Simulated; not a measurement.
# Charge state +2 of B_i (6-fold void) in BP (F-43m), part 2 of 2

How does the lattice of BP (F-43m) respond to B_i (6-fold void) at charge +2, and which states lie at the filling edge? The model is a cell of 54 host atoms with 1 B put in.

Plane-wave PAW DFT, r2SCAN; relaxation and single points of a defect supercell at fixed charge in a uniform background.

So far: Set-up; Relaxation, r2SCAN.

## Step 3: Single point on the relaxed structure

Level of this step: plane-wave PAW DFT, r2SCAN; single point of a charged defect supercell on the structure relaxed with r2SCAN.

This run also reports how far each state near the gap is spread, and the spin density at the nuclei.

File qp2_M1.point/input.yaml:

```yaml
crystal:
  checkpoint: "../qp2_M1.relax.run"
  host: checkpoint
total_charge: 2
basis:
  ecutwfc: 500
  xc_grid: 2
hamiltonian:
  xc: r2scan
kpoints:
  mp_grid: { grid: [2, 2, 2], shift: [0.5, 0.5, 0.5] }
magnetization:
  spin_polarized: true
  initial_magnetization: 1
  spin_locking: { lock_magnetization: hard }
scf:
  occupations: { method: fixed }
  max_iter: 100
output:
  forces: true
  eigenvalues: true
  charged_corrections:
    epsilon: 9.31
    static_epsilon: 9.42
    defect_position: [0.791667, 0.125, 0.291667]
  eigenstates: { localisation: true }
  populations: true
  efg: {}
checkpoint:
  read: "../qp2_M1.relax.run"
  write: "../qp2_M1.point.run"
  compress: false
  write_wavefunctions: false
  write_every: 100000
```

Command:

```console
dft run input.yaml --threads 4 --pin off --max-ram 7536MiB --backend cpu --events-out ev --progress --plain --runs-dir out
```

Numbers of over 12 decimals in the logs are rounded to 6 here.

Log:

```text
[...]
crystal.checkpoint: the structure is that of <dir>, a `relax` run, at its step 6: its result, under r2scan at a charge of 2 e; 55 atoms read, 0 with a starting moment; crystal.structure_sha256 for this input is
[...]
Crystal: 55 atoms, lattice volume = 630.197 Å³
Basis set: ecut = 500 eV, 16049 PW (Γ), exchange–correlation on 144×144×144 points (8 copies of the dense FFT grid, shifted against one another)
Bands: 164, of which v1, the nominal top of the filled ones, is band 109 counted from 1 (108 counted from 0)
Symmetry: 1 space group operations
[...]
k-points: 4 of 8 (time reversal used)
[...]
Stability of the state it starts from, as read at its close in the collinear treatment: not read, because the mixer in use, unlike msr1, does not test its closes by its own steps (another_mixer); its run was given moments
Starting moments: Σ|m| = 1 μB on 55 of 55 sites; this step starts from the density that it was given
[...]
SCF iter   1: F=—  HF=-24920.845608 eV  |F-HF|=—  |Δ(HF+E_count)|=         —  Δρ=9.14e-7 (↑9.14e-7 ↓8.97e-7)  dr2=1.43e-8  dr2_τ=1.13e-10  dr2_m=2.71e-11  M=1.000 μB ∫|m|=1.181 μB  β_m=1.20  ethr=2.09e-11  ⟨swp⟩=3.8  Hψ=3062  notcnv=0
[...]
SCF iter   2: F=-24920.845608 eV  HF=-24920.845608 eV  |F-HF|=6.05e-9  |Δ(HF+E_count)|=   4.47e-9  Δρ=7.00e-7 (↑7.00e-7 ↓6.92e-7)  dr2=8.50e-9  dr2_τ=6.27e-11  dr2_m=5.04e-12  M=1.000 μB ∫|m|=1.181 μB  ethr=6.58e-12  ⟨swp⟩=2.5  Hψ=2214  notcnv=0
SCF 1 converged in 2 iterations: F = -24920.845608 eV  dr2 = 8.50e-9
[...]
this state was not tested for a lower state beside it, because the mixer in use, unlike msr1, does not test its closes by its own steps (another_mixer; see scf.mixing.algorithm and scf.lower_state_search)
SCF converged after 2 iterations
Magnetization: 1.0000 μB (109.0000 up, 108.0000 down)
Absolute magnetization: 1.1840 μB (∫|ρ↑−ρ↓|, with the PAW one-centre terms)
[...]
Per-site moments (μB) at R_I (Å): [(0.00997928, 0.798187), (-0.000674782, 0.806784), (0.00149677, 0.762012), [... 52 left out ...]
Free energy (F): -24920.845608 eV
[...]
Internal energy: -24920.845608 eV  (E = F + TS)
E sigma→0 (E₀):  -24920.845608 eV
Fermi energy:    9.258160 (↑ 9.258160, ↓ 9.149927) eV
[...]
--- Forces (eV/Å), atoms counted from 1 ---
  atom   1  B     -0.00235397    -0.00392700     0.00440353
  atom   2  P     -0.00791776     0.00318106     0.00070289
  atom   3  B      0.00750985     0.01003906    -0.00917813
  [... 16 atoms left out ...]
  atom  20  P     -0.00165013    -0.01282296    -0.00448526
  [... 13 atoms left out ...]
  atom  34  P      0.00369850     0.00756017    -0.00504052
  [... 3 atoms left out ...]
  atom  38  P     -0.00066005    -0.00699245     0.01204863
  atom  39  B     -0.00169718     0.00601977    -0.00395236
  [... 2 atoms left out ...]
  atom  42  P      0.00588131     0.00468319    -0.00387411
  [... 2 atoms left out ...]
  atom  45  B      0.01329509     0.00321220    -0.00822668
  [... 4 atoms left out ...]
  atom  50  P     -0.01041918     0.00139869    -0.00953789
  [... 1 atom left out ...]
  atom  52  P      0.00234963     0.00297726    -0.00696226
  [... 2 atoms left out ...]
  atom  55  B      0.00007636     0.00109400     0.00702804
  max |Σ_I F_I| component: 1.32e-3 eV/Å
--- PAW observables at the nuclei: V_zz in 10²¹ V/m², potentials from the cell's mean, atoms counted from 1 ---
  [... 4 lines on atoms farther from the defect left out ...]
  atom   3  B  V_zz =    -0.733025   η = 0.3086   by run symmetry: allowed
            electrostatic potential = -324.942748 V   contact ρ = 484.658268 e/Å³   contact ρ_s (e/Å³): all electrons -0.040786, valence -0.035409
  [... 32 lines on atoms farther from the defect left out ...]
  atom  20  P  V_zz =    -6.375636   η = 0.2759   by run symmetry: allowed
[...]
atom  34  P  V_zz =    +2.202995   η = 0.4123   by run symmetry: allowed
[...]
atom  38  P  V_zz =    -6.288732   η = 0.3085   by run symmetry: allowed
[...]
atom  39  B  V_zz =    -0.695590   η = 0.2068   by run symmetry: allowed
[...]
atom  42  P  V_zz =    -0.856441   η = 0.2530   by run symmetry: allowed
[...]
atom  45  B  V_zz =    -0.732536   η = 0.3097   by run symmetry: allowed
[...]
atom  50  P  V_zz =    -6.382930   η = 0.2731   by run symmetry: allowed
[...]
atom  52  P  V_zz =    +2.263154   η = 0.2497   by run symmetry: allowed
[...]
atom  55  B  V_zz =    -1.293223   η = 0.0626   by run symmetry: allowed
[...]
--- Charged-cell corrections in eV (Makov–Payne, q = +2.000 e, ε = 9.310 of the electrons, 9.420 with the ions) ---
[...]
E_corr1          = +1.042108  (monopole, q²α_M/2εL)
  F Makov-Payne    = n/a  (the rows are of the electrons' constant alone; dft place-levels tells what screens the charge)
[...]
--- Band table (eV; the first three rows and the last of 8) ---
[...]
[... further k-points left out ...]
--- Löwdin populations: 55 sites ---
  site symbol       q [e]    m [muB]
     0      B      3.6853     0.0161
     1      P      4.2137    -0.0014
     2      B      3.5431     0.0021
  [... 16 atoms left out ...]
    19      P      4.0765     0.0031
  [... 13 atoms left out ...]
    33      P      4.2046     0.0344
  [... 3 atoms left out ...]
    37      P      4.0789     0.0021
    38      B      3.5463     0.0009
  [... 2 atoms left out ...]
    41      P      4.2088     0.0047
  [... 2 atoms left out ...]
    44      B      3.5431     0.0019
  [... 4 atoms left out ...]
    49      P      4.0766     0.0030
  [... 1 atom left out ...]
    51      P      4.2036     0.0352
  [... 2 atoms left out ...]
    54      B      3.1521     0.6313
  spilling = 0.008730 (of n_electrons = 217.000000)
```

It took 60 s on 4 threads of Arm Neoverse V1, shared host; peak memory 3 GiB.

From eigenstates.tsv, first k-point; energies on the run's zero. The participation number counts the atoms that a state is spread over, of 55; bands count from 0.

```tsv
spin	band	energy (eV)	occupation	participation	largest share on	share
down	102	7.855	1.00	46.0	B13	0.03
down	103	8.143	1.00	53.1	P10	0.03
down	104	8.178	1.00	50.7	B35	0.03
down	105	8.367	1.00	51.5	B31	0.03
down	106	9.066	1.00	52.3	B35	0.03
down	107	9.150	1.00	52.0	B35	0.03
down	108	9.851	0.00	10.4	B55	0.28
down	109	10.321	0.00	18.1	B55	0.16
down	110	10.887	0.00	32.2	P50	0.07
down	111	10.935	0.00	38.4	P38	0.08
down	112	11.365	0.00	50.0	P14	0.03
up	103	8.078	1.00	49.2	B55	0.05
up	104	8.169	1.00	50.7	B35	0.03
up	105	8.349	1.00	52.1	B31	0.03
up	106	8.555	1.00	12.6	B55	0.26
up	107	9.139	1.00	52.1	B55	0.03
up	108	9.141	1.00	52.1	B25	0.03
up	109	9.937	0.00	16.3	B55	0.17
up	110	10.843	0.00	30.3	P50	0.08
up	111	10.907	0.00	37.6	P38	0.09
up	112	11.334	0.00	50.2	P14	0.03
up	113	11.442	0.00	47.6	P20	0.04
```

Under r2SCAN at the first k-point of a 2×2×2 shifted mesh, the highest filled state is spin down, spread over 52 of 55 atoms, and the lowest empty one, 0.70 eV above it, is spin down, spread over 10 of 55 atoms.

Löwdin populations of the atoms near the centre, and their excess over far atoms of the same element, which can also hold differences between inequivalent host sites (the log counts sites from 0):

```tsv
atom	distance from the centre (Å)	electrons	excess
B55	0.15	3.152	-0.515
B39	1.87	3.546	-0.120
B3	1.87	3.543	-0.123
B45	1.88	3.543	-0.124
P50	1.96	4.077	-0.134
P20	1.97	4.077	-0.134
P38	1.97	4.079	-0.132
P42	2.96	4.209	-0.002
```

The largest moments in the atoms' spheres: B55 0.28, P22 0.02, P52 0.02, P34 0.02, B1 0.01, B43 0.01 μB.

Isotropic hyperfine couplings from the contact spin densities (Fermi contact term with core polarisation, no dipolar part), the largest:

```tsv
atom	isotope	distance from the centre (Å)	contact spin density (e/Å³)	A (MHz)
B55	11B	0.15	0.728	154.6
P22	31P	2.99	0.424	113.7
P52	31P	2.99	0.423	113.6
P34	31P	2.98	0.417	112.0
P42	31P	2.96	0.364	97.6
P26	31P	3.72	0.130	34.9
P14	31P	3.72	0.129	34.8
P32	31P	3.72	0.125	33.4
B41	11B	2.99	0.135	28.7
P4	31P	4.37	0.0918	24.6
```

From the caveats of place-levels on the r2SCAN run of this state at a 2×2×2 shifted mesh, each cut to its opening words:

- charge +2 (1 μB): it parts from the run at its places by a charge that spreads by about 1.6 Å along one vector (1.4 Å or more is wide), by its potential at epsilon 9.31, taken [...]
- charge +2 (1 μB): its alignment with the host at atomic sites is doubtful: the mean over the far sites moves by -0.1431 eV from their farther parts to their nearer, more than [...]
- charge +2 (1 μB): flagged: stability check not made

## Step 4: What came out

| Property | Result |
| --- | --- |
| charge | +2 |
| total moment | 1.00 μB, locked in the input |
| energy gained in the first finished relaxation of this state as set up | 2.21 eV, from the start as set up |
| largest displacement from the places given at the start | 0.15 Å |
| neighbours of B55 | B 1.85, B 1.85, B 1.85, P 2.00, P 2.00, P 2.00 Å |
| highest filled state at the first k-point | spin down, spread over 52 of 55 atoms |
| lowest empty state at the first k-point | 0.70 eV above it, spin down, spread over 10 of 55 atoms |

In words: At charge +2 the cell relaxes by 2.21 eV from its start (a figure that depends in part on that start) in its first finished relaxation; after the last one (r2SCAN) atoms stand up to 0.15 Å from the places given at the start; at the first k-point the highest filled state is spread over 52 of 55 atoms and the lowest empty one lies 0.70 eV above it. place-levels (r2SCAN) holds charge +2 at 1 μB, and puts (+3/+2) at 0.00 eV (with band filling) (no change of the lowest state) and (+2/+1) at -0.28 eV (no change of the lowest state) above the valence top, with a gap of 1.41 eV. The energy fell by 2.214 eV from the randomly displaced start; against the sites as typed, B55 ends farthest off, by 0.15 Å, once the mean shift is taken out. Against a neutral run at the same places, place-levels reads the difference in charge as wide (1.65 Å where it is widest against the cell, wide from 1.36 Å); the carrier so read can be that of either run. Keep in mind: r2SCAN makes the gap too small and tends to spread out bound carriers.

[Logs are printed without paths, hosts, clocks, repeated set-up lines and the standing remarks that a program may print on its own settings, such as how far it seeks lower states.]

[Hosts, paths, dates, database ids (printed as entryN), source tags and the programs' standing remarks are cut or masked in the printed files.]

[A defect's name tells the site on which it was built; relaxed atoms can leave that site.]

[For some hosts the program warned that the k-mesh of the response run may be too coarse for force constants and the static dielectric constant; such warnings are not shown here.]
